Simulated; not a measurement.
# Bands by layer and vacuum level of bilayer H-MoTe2, part 2 of 4

Aim: the bands that angle-resolved photoemission would see on bilayer H-MoTe2, and the vacuum level.

What experiments report for this system:
- Band energy, valence band top at K minus valence band top at Gamma, bilayer: 0 eV (ARPES (45 eV synchrotron); exfoliated bilayer, measured at 30-40 K; K and Gamma tops degenerate only within experimental resolution; printed as 0 without uncertainty). “Direct Measurement of the Electronic Structure and band gap nature of atomic-layer-thick 2H-MoTe2”, 2020, arxiv:2001.05894.
- Band energy, P1 minus P2 PL peak separation (P1 tentatively interlayer exciton from upper conduction band CB2 at K; compared with splitting of two lowest conduction bands at K): 33.9 meV (photoluminescence, multi-Voigt fit; exfoliated bilayer on PDMS, no applied strain; 300 K; Tentative interlayer exciton assignment; separation of overlapping fitted exciton peaks, not a direct conduction-band splitting; P1 seen only at room temperature). “Strain Induced Indirect-to-Direct Bandgap Transition, Photoluminescence Enhancement, and Linewidth Reduction in Bilayer MoTe2”, 2022, arxiv:2209.11835.
- Spin–orbit splitting, valence band splitting at K, bilayer (SOC plus interlayer coupling): 225 meV (ARPES (45 eV synchrotron), Gaussian fit of EDC; exfoliated bilayer, measured at 30-40 K; splitting combines spin-orbit and interlayer coupling; measured at a different photon energy from the monolayer). “Direct Measurement of the Electronic Structure and band gap nature of atomic-layer-thick 2H-MoTe2”, 2020, arxiv:2001.05894.

DFT, PBEsol, plane-wave PAW, default files, scalar-relativistic (the session's first sound run).

So far, gap on the k-mesh (eV): step 2 (the crystal that the slab is cut from) 0.737.

## Step 4: Layer-resolved bands, DOS and potential

The main run: bands along the zone's path, each state's share in the top and middle regions, the DOS and the planar potential.

input.yaml

```yaml
crystal:
  lattice:
    - [3.5182000002, 0.0, 0.0]
    - [-1.7591000001, 3.0468505758, 0.0]
    - [0.0, 0.0, 25.5919888]
  atoms:
    - { symbol: Te, position: [0.3333333333, 0.6666666667, 0.6989896518] }
    - { symbol: Mo, position: [0.6666666667, 0.3333333333, 0.6292650047] }
    - { symbol: Te, position: [0.3333333333, 0.6666666667, 0.5593541899] }
    - { symbol: Te, position: [0.6666666667, 0.3333333333, 0.4406458101] }
    - { symbol: Mo, position: [0.3333333333, 0.6666666667, 0.3707349953] }
    - { symbol: Te, position: [0.6666666667, 0.3333333333, 0.3010103482] }
kpoints:
  mp_grid: { grid: [12, 12, 1] }
scf:
  occupations: { method: fermi_dirac, width: 0.02 }
  n_extra_bands: 9
hamiltonian:
  xc: pbesol
  pseudopotentials: { kind: paw }
output:
  forces: true
  write_potential: true
  volumetric_format: []
  efg: { contact_densities: true }
  dos:
    projected: true
    de: 0.05
    e_range: [-30, 12]
    method: { smearing: { sigma: 0.12, scheme: gaussian } }
  eigenstates:
    kpoints:
      - [0.33333333, 0.33333333, 0.0]
      - [0.31666667, 0.31666667, 0.0]
      - [0.3, 0.3, 0.0]
      - [0.28333333, 0.28333333, 0.0]
      - [0.26666667, 0.26666667, 0.0]
      - [0.25, 0.25, 0.0]
      # [... 40 more points ...]
      - [0.36666667, 0.26666667, 0.0]
      - [0.35, 0.3, 0.0]
    e_range: [-8.0, 6.0]
    unfold:
      supercell_matrix: [[1, 0, 0], [0, 1, 0], [0, 0, 1]]
      layers:
        axis: 3
        edges: [0.144712, 0.40569, 0.40579, 0.59421, 0.59431, 0.855288]
```

On the command line:

```console
dft run input.yaml --threads 4 --pin off --max-ram 10240MiB --backend cpu --events-out ev --progress --plain --runs-dir out
```

Numbers of over 12 decimals in the logs are rounded to 6 here.

The log of the run:

```text
[...]
Crystal: 6 atoms, lattice volume = 274.332 Å³
Basis set: ecut = 420 eV, 5347 PW (Γ), exchange–correlation on 48×48×360 points (8 copies of the dense FFT grid, shifted against one another)
Bands: 55, of which v1, the nominal top of the filled ones, is band 46 counted from 1 (45 counted from 0)
Symmetry: 12 space group operations
[...]
k-points: 19 of 144
[...]
SCF iter   1: F=—  HF=-37402.598012 eV  |F-HF|=—  |Δ(HF+E_count)|=         —  Δρ=4.22e-3  dr2=9.37e-2  ethr=1.77e-3  ⟨swp⟩=12.3  Hψ=4833  notcnv=0
[...]
SCF iter   9: F=-37402.595788 eV  HF=-37402.595788 eV  |F-HF|=1.24e-8  |Δ(HF+E_count)|=   9.88e-8  Δρ=1.23e-6  dr2=7.60e-9  ethr=1.09e-10  ⟨swp⟩=19.1  Hψ=7581  notcnv=0
SCF 1 converged in 9 iterations: F = -37402.595788 eV  dr2 = 7.60e-9
[...]
SCF converged after 9 iterations
Free energy (F): -37402.595788 eV
[...]
Internal energy: -37402.595788 eV  (E = F + TS)
E sigma→0 (E₀):  -37402.595788 eV
Entropy (-TS):   -0.000000 eV (-0.000 meV/atom)
Fermi energy:    5.148648 eV
[...]
--- Forces (eV/Å), atoms counted from 1 ---
  atom   1  Te     0.00000000     0.00000000     0.10576182
  atom   2  Mo    -0.00000000    -0.00000000     0.06508524
  atom   3  Te     0.00000000     0.00000000     0.05869379
  atom   4  Te     0.00000000    -0.00000000    -0.05869379
  atom   5  Mo     0.00000000     0.00000000    -0.06508524
  atom   6  Te    -0.00000000    -0.00000000    -0.10576182
  max |Σ_I F_I| component: 1.39e-17 eV/Å
[...]
atom   1  Te V_zz =   -21.722556   η = 0.0000   by run symmetry: allowed
            electrostatic potential = -8642.844111 V   contact ρ = 1466657.344411 e/Å³
  atom   2  Mo V_zz =    -7.280501   η = 0.0000   by run symmetry: allowed
            electrostatic potential = -6345.374138 V   contact ρ = 594293.570738 e/Å³
  atom   3  Te V_zz =   -16.639851   η = 0.0000   by run symmetry: allowed
            electrostatic potential = -8642.809569 V   contact ρ = 1466660.722803 e/Å³
  atom   4  Te V_zz =   -16.639851   η = 0.0000   by run symmetry: allowed
            electrostatic potential = -8642.809569 V   contact ρ = 1466660.722803 e/Å³
  atom   5  Mo V_zz =    -7.280501   η = 0.0000   by run symmetry: allowed
            electrostatic potential = -6345.374138 V   contact ρ = 594293.570738 e/Å³
  atom   6  Te V_zz =   -21.722556   η = 0.0000   by run symmetry: allowed
            electrostatic potential = -8642.844111 V   contact ρ = 1466657.344411 e/Å³
--- Band table (eV; the first three rows and the last of 19) ---
  k-point 0: bands = [... 42 lower, 3.5099, 3.5099, 3.7884, 4.8864, 7.4184, 7.4184, 7.5931, 7.5931, ... 5 higher]
  k-point 1: bands = [... 42 lower, 3.5036, 3.7032, 3.8170, 4.7776, 7.0798, 7.1958, 7.3103, 7.3536, ... 5 higher]
  k-point 2: bands = [... 42 lower, 3.3903, 3.7166, 3.7772, 4.2906, 6.4523, 6.5622, 6.6702, 6.9176, ... 5 higher]
  k-point 18: bands = [... 42 lower, 2.7236, 2.7236, 4.2411, 4.4440, 5.5063, 5.5063, 5.8992, 6.6335, ... 5 higher]
```

Elapsed: 15 s, on 4 threads of Intel Xeon at 2.70GHz, shared host; peak memory 0.96 GiB.

This step gave:

| Item | Value |
| --- | --- |
| free energy | -37402.5958 eV |
| Fermi energy | 5.149 eV |
| gap on the k-mesh | 0.5755 eV |
| share of occupied states in no projected shell | 0.0112 of the occupied states in the window |
| ionisation potential, upper face | 4.471 eV |
| upper vacuum level less the lowest empty level (Kohn–Sham affinity) | 3.947 eV |
| ionisation potential, lower face | 4.471 eV |
| gap on the path | 0.524 eV |

A(k,E), total over k along the path and E. Zero: valence-band maximum.

Ten even steps from '_' (0.1 eV⁻¹) to '@' (7.5 eV⁻¹), each cell a mean:
```
----::......::....____..::....__....::::::--==----::::::----
____....::::::::--==++%%@@@@**==--::::--------------::..____
....__..........::++%%##**##%%++--::::....::::::::--::......
====--::::::::==**##==..__..--****++==::....____..::--==++==
..::==****++****++::__________..====++++====--========--::..
--======------::..________________..::--==================--
::........::..________________________________________....::
....______________..::::..::::..________________________....
------::........::::..........::::..____..::::::------------
____..::--==****++++++******++++++++++++++======--......____
__....::------====++****##******######**==--::::----....____
------::..------++**##########**========----------++==------
......::==--::==--====--::::--==--....--====------::--::....
======++==--====++--::......::--++--::......::::::--========
--==++======++==..______________..====--::::::::::::--++==--
====----==++--..__________________..--==--::::::::::::::====
==::::==--::........__________......::----::..____......::--
****++==--::....__..............__....::------------==++****
......__________......______........____..--::::::::----....
____________________..........______________::::::::..______
____________________________________________________________
____________________________________________________________
```
Columns: k along the path (Å⁻¹) from 0 to 2.82; rows upwards: E (eV) from -7.44 to 3.63.

A(k,E), top over k along the path and E. Zero: valence-band maximum.

Values in eV⁻¹, 12 rows by 16 columns, each cell a mean:
```
0.65 0.58 0.55 0.61 0.60 0.73 1.34 0.99 0.61 0.63 0.79 1.01 1.13 0.88 0.72 0.66
0.84 0.53 0.53 0.54 0.94 1.64 1.13 1.49 1.39 0.84 0.64 0.51 0.50 0.74 0.69 0.87
0.88 1.54 1.58 1.51 1.25 0.31 0.10 0.14 0.75 1.32 1.35 1.38 1.38 1.44 1.38 0.84
0.91 0.59 0.55 0.47 0.17 0.14 0.20 0.17 0.12 0.21 0.32 0.38 0.46 0.41 0.61 0.91
0.83 0.73 0.54 0.39 0.49 0.49 0.41 0.44 0.47 0.27 0.25 0.47 0.58 0.67 0.77 0.83
0.23 0.47 0.93 1.37 1.55 1.90 2.25 2.09 1.87 1.90 1.68 1.22 1.00 0.69 0.32 0.23
0.65 0.55 0.70 0.91 1.38 1.79 1.73 1.79 1.44 0.98 1.05 1.03 0.93 0.98 0.87 0.65
0.94 1.33 1.14 1.18 1.09 0.51 0.35 0.40 0.85 1.00 0.50 0.61 0.75 0.91 1.16 0.95
1.10 0.78 1.06 0.95 0.35 0.12 0.08 0.10 0.20 0.72 1.02 0.61 0.51 0.50 0.61 1.08
1.06 0.99 0.61 0.38 0.38 0.41 0.41 0.41 0.40 0.38 0.62 0.75 0.63 0.67 0.91 1.06
0.10 0.10 0.07 0.06 0.17 0.30 0.31 0.31 0.25 0.09 0.08 0.35 0.52 0.49 0.28 0.11
0.03 0.03 0.02 0.02 0.02 0.03 0.04 0.04 0.03 0.02 0.02 0.04 0.06 0.05 0.04 0.03
```
Columns: k along the path (Å⁻¹) from 0 to 2.82; rows upwards: E (eV) from -7.44 to 3.63.

A(k,E), middle over k along the path and E. Zero: valence-band maximum.

Ten even steps from '0' (0.02 eV⁻¹) to '9' (2.41 eV⁻¹), each cell a mean:
```
221011111001211011222232211122
000111123458996432223222221000
000011112599899632211111221000
222111236641113664211000011222
111222333200000123332111112211
122211221000000001122211111111
000011100000100000000000000000
000000000233233200000000000000
111110013210001231000123221111
000123553333333234334433210000
011343333343334455543211331100
333213324433333333443344454333
111243232221112221123333223211
333432334211111233101111234433
335434541000000013322111112543
564355210000000001332111112355
433432100000000000143210011124
887542210000000001234344444578
112100012110001121002433335421
000000000011111000000134331000
000000000000000000000000000000
000000000000000000000000000000
```
Columns: k along the path (Å⁻¹) from 0 to 2.82; rows upwards: E (eV) from -7.44 to 3.63.

Peaks of A(k,E) at the labelled points: for each region the eleven nearest the zero at most, each over 6 % of that point's highest, and the highest may be left out; weight and spread sum the levels within three half widths or 0.3 eV, so near peaks share levels. Peaks of the spectral function, the first 40 of 86 rows:

```
point  weight on  E (eV)  A (1/eV)  weight near the peak  rms spread of levels (eV)
    K      total    -3.9     5.015                     3                      0.177
    K      total    -3.2     4.662                     2                          0
    K      total   -2.16     4.466                     2                          0
    K      total    -0.6     3.141                     2                      0.101
    K      total   -0.48     3.155                     2                      0.101
    K      total    0.62     4.717                     3                      0.185
    K      total       1     2.929                     3                      0.185
    K      total    1.76     3.139                     3                      0.153
    K      total    2.06     4.794                     3                      0.153
    K      total    3.54     4.433                     2                          0
    K        top    -3.9     1.694                 0.964                      0.171
    K        top    -3.2     1.673                 0.723                          0
    K        top   -2.16     1.462                  0.65                          0
    K        top    -0.6     1.374                 0.888                      0.101
    K        top   -0.48     1.402                 0.888                      0.101
    K        top    0.62     2.123                 1.283                      0.178
    K        top       1     1.139                 1.283                      0.178
    K        top    1.78     1.263                 1.242                      0.151
    K        top    2.06     2.018                 1.242                      0.151
    K        top    3.54     1.729                  0.78                          0
    K     middle   -4.28     1.384                 1.311                      0.252
    K     middle    -3.9     1.626                 1.072                      0.185
    K     middle    -3.2     1.315                 0.554                          0
    K     middle   -2.16      1.54                 0.698                          0
    K     middle   -0.62     0.398                 0.224                        0.1
    K     middle    0.62     0.467                 0.431                      0.192
    K     middle       1     0.651                 0.431                      0.192
    K     middle    1.76     0.615                 0.515                       0.16
    K     middle    2.06     0.757                 0.515                       0.16
    K     middle    3.54     0.972                 0.439                          0
    Γ      total   -6.14     2.208                     1                          0
    Γ      total   -5.18     2.231                     1                          0
    Γ      total   -2.92      2.63                     1                          0
    Γ      total   -2.22     8.984                     4                      0.008
    Γ      total    -1.4     10.28                     6                      0.133
    Γ      total       0     2.377                     1                          0
    Γ      total    2.72     8.306                     8                      0.206
    Γ      total    2.88     8.247                     8                      0.206
    Γ        top   -6.14     0.703                 0.315                          0
    Γ        top   -5.18     0.932                 0.421                          0
```

The DOS has structure finer than the step of the table below, so its rows give means over 1 eV, whole bins alone (the curve runs from -15.2 to 3.39 eV). Peaks (eV: height): total -1.8: 9.97, -1.1: 7.47, 1.2: 9.56, 2.9: 7.29; Te 5p -5.2: 4.94, -3.6: 4.15, -1.8: 5.24, 2.9: 3.97; Mo 4d -2.9: 2.89, -1.8: 4.24, -1.1: 4.34, 1.2: 6.49; Te 5s -11.0: 5.31; Mo 5s -12.8: 0.420, -12.4: 0.345, -12.0: 0.286, -5.3: 0.232.

* holds the states left over by the projection beside any projected weight of its own. The DOS by E, zero at the valence-band maximum; means over each step; values in states/eV/cell:

```
E (eV)    total   Te 5p    Mo 4d    Te 5s    Mo 5s   Mo 5p*    Te 4d
   -14   0.0137  1.9e-4   6.8e-5  0.00848  0.00496   9.4e-6   1.9e-7
   -13    0.866  0.0397  0.00926    0.558    0.256  0.00236   4.1e-5
   -12     2.73   0.179    0.116     2.16    0.250   0.0207   2.9e-4
   -11     4.38   0.143    0.478     3.66   0.0764   0.0269   4.9e-4
   -10  0.00687  3.5e-5  0.00110  0.00573   6.8e-7   7.2e-6   1.9e-7
    -9        0       0        0        0        0        0        0
    -8        0       0        0        0        0        0        0
    -7   1.4e-4  1.1e-4   1.8e-5        0   1.4e-5   1.0e-6   2.3e-8
    -6     1.46    1.06    0.230   0.0393    0.114   0.0154   5.1e-4
    -5     4.53    3.13     1.09    0.114    0.139   0.0557  0.00207
    -4     4.62    2.89     1.25    0.258    0.142   0.0767  0.00243
    -3     5.06    2.79     1.99    0.135   0.0568   0.0832  0.00325
    -2     6.70    3.50     2.85    0.167   0.0421    0.134  0.00342
    -1     5.37    2.22     2.93   0.0623   0.0413    0.122  0.00215
     0    0.322   0.133    0.162   0.0153  0.00438  0.00704   9.3e-5
     1     6.16    1.60     4.14   0.0944    0.117    0.202  0.00216
     2     4.88    2.20     2.24    0.153   0.0323    0.252  0.00238
```

Sums over each group's atoms; a table of it gives point samples, which can step over narrow peaks. DOS of the group against E, zero at the valence-band maximum; 7 of 13 lines; values in states/eV:

```
E (eV)  other layers: Te 5p  layer 2: Mo 4d  other layers: Mo 4d  layer 3: Te 5p  layer 1: Te 5p  other layers: Te 5s  layer 1: Te 5s
   -14                    0               0                    0               0               0                    0               0
   -13               0.0181         0.00379              0.00379          0.0125         0.00559                0.279           0.119
   -12               0.0942          0.0509               0.0509          0.0511          0.0431                 1.12           0.587
   -11               0.0819           0.360                0.360          0.0423          0.0396                 2.54            1.36
   -10                    0               0                    0               0               0                    0               0
    -9                    0               0                    0               0               0                    0               0
    -8                    0               0                    0               0               0                    0               0
    -7                    0               0                    0               0               0                    0               0
    -6                0.564           0.110                0.110           0.375           0.189               0.0215          0.0154
    -5                 1.86           0.668                0.668           0.843            1.01               0.0690          0.0283
    -4                 1.64           0.616                0.616           0.896           0.745                0.145          0.0843
    -3                 1.59            1.23                 1.23           0.794           0.793               0.0695          0.0289
    -2                 2.17            1.71                 1.71            1.03            1.13                0.113          0.0539
    -1                 1.36            1.93                 1.93           0.645           0.720               0.0402          0.0131
     0               0.0518          0.0373               0.0373          0.0507         0.00116              0.00745         0.00192
     1                0.875            2.48                 2.48           0.412           0.462               0.0451          0.0164
     2                 1.11            1.09                 1.09           0.690           0.418               0.0716          0.0355
     3                 1.40           0.952                0.952           0.656           0.747               0.0753          0.0333
```

This run's widths, added to any smearing of the DOS itself: Gaussian 0.45 eV, Lorentzian 0.1 eV plus 0.08 an eV of depth. Intensity against binding energy, zero at the valence-band maximum; values in % of the maximum within 13 eV:

```
binding energy (eV)  21.2 eV  40.8 eV  60 eV  1486.7 eV  5414.7 eV
                 -1     1.70     1.66   1.75       1.83       1.79
                  0     7.97     7.90   8.06       8.04       7.24
                  1     93.5     97.5   97.3       84.8       64.3
                  2     97.0     93.5   96.4       97.2       88.0
                  3     70.4     66.0   69.2       72.9       69.4
                  4     52.4     44.2   49.2       61.6       68.5
                  5     46.2     36.9   41.1       54.7       61.9
                  6     17.0     12.5   14.6       22.0       26.8
                  7     3.16     2.63   3.30       4.82       6.39
                  8     1.49     1.48   2.23       3.45       5.37
                  9     1.17     1.51   2.89       4.83       8.49
                 10     2.04     3.43   7.69       13.3       24.7
                 11     5.52     11.4   27.8       49.5       93.8
                 12        -     6.63   19.3       37.4       72.6
                 13        -     2.39   7.70       15.6       30.6
                 14        -    0.914   2.63       5.21       10.1
                 15        -    0.487   1.23       2.31       4.38
```

(Part 2 of 4 ends here.)

[Logs are printed without paths, hosts, clocks, repeated set-up lines and the standing remarks that a program may print on its own settings, such as how far it seeks lower states.]

[Hosts, paths, dates, database ids (printed as entryN), source tags and the programs' standing remarks are cut or masked in the printed files.]

[Maps of the electrostatic potential energy from the program leave out the sawtooth potential of an applied field or a dipole correction, so their vacuum need not be flat; work functions include it.]
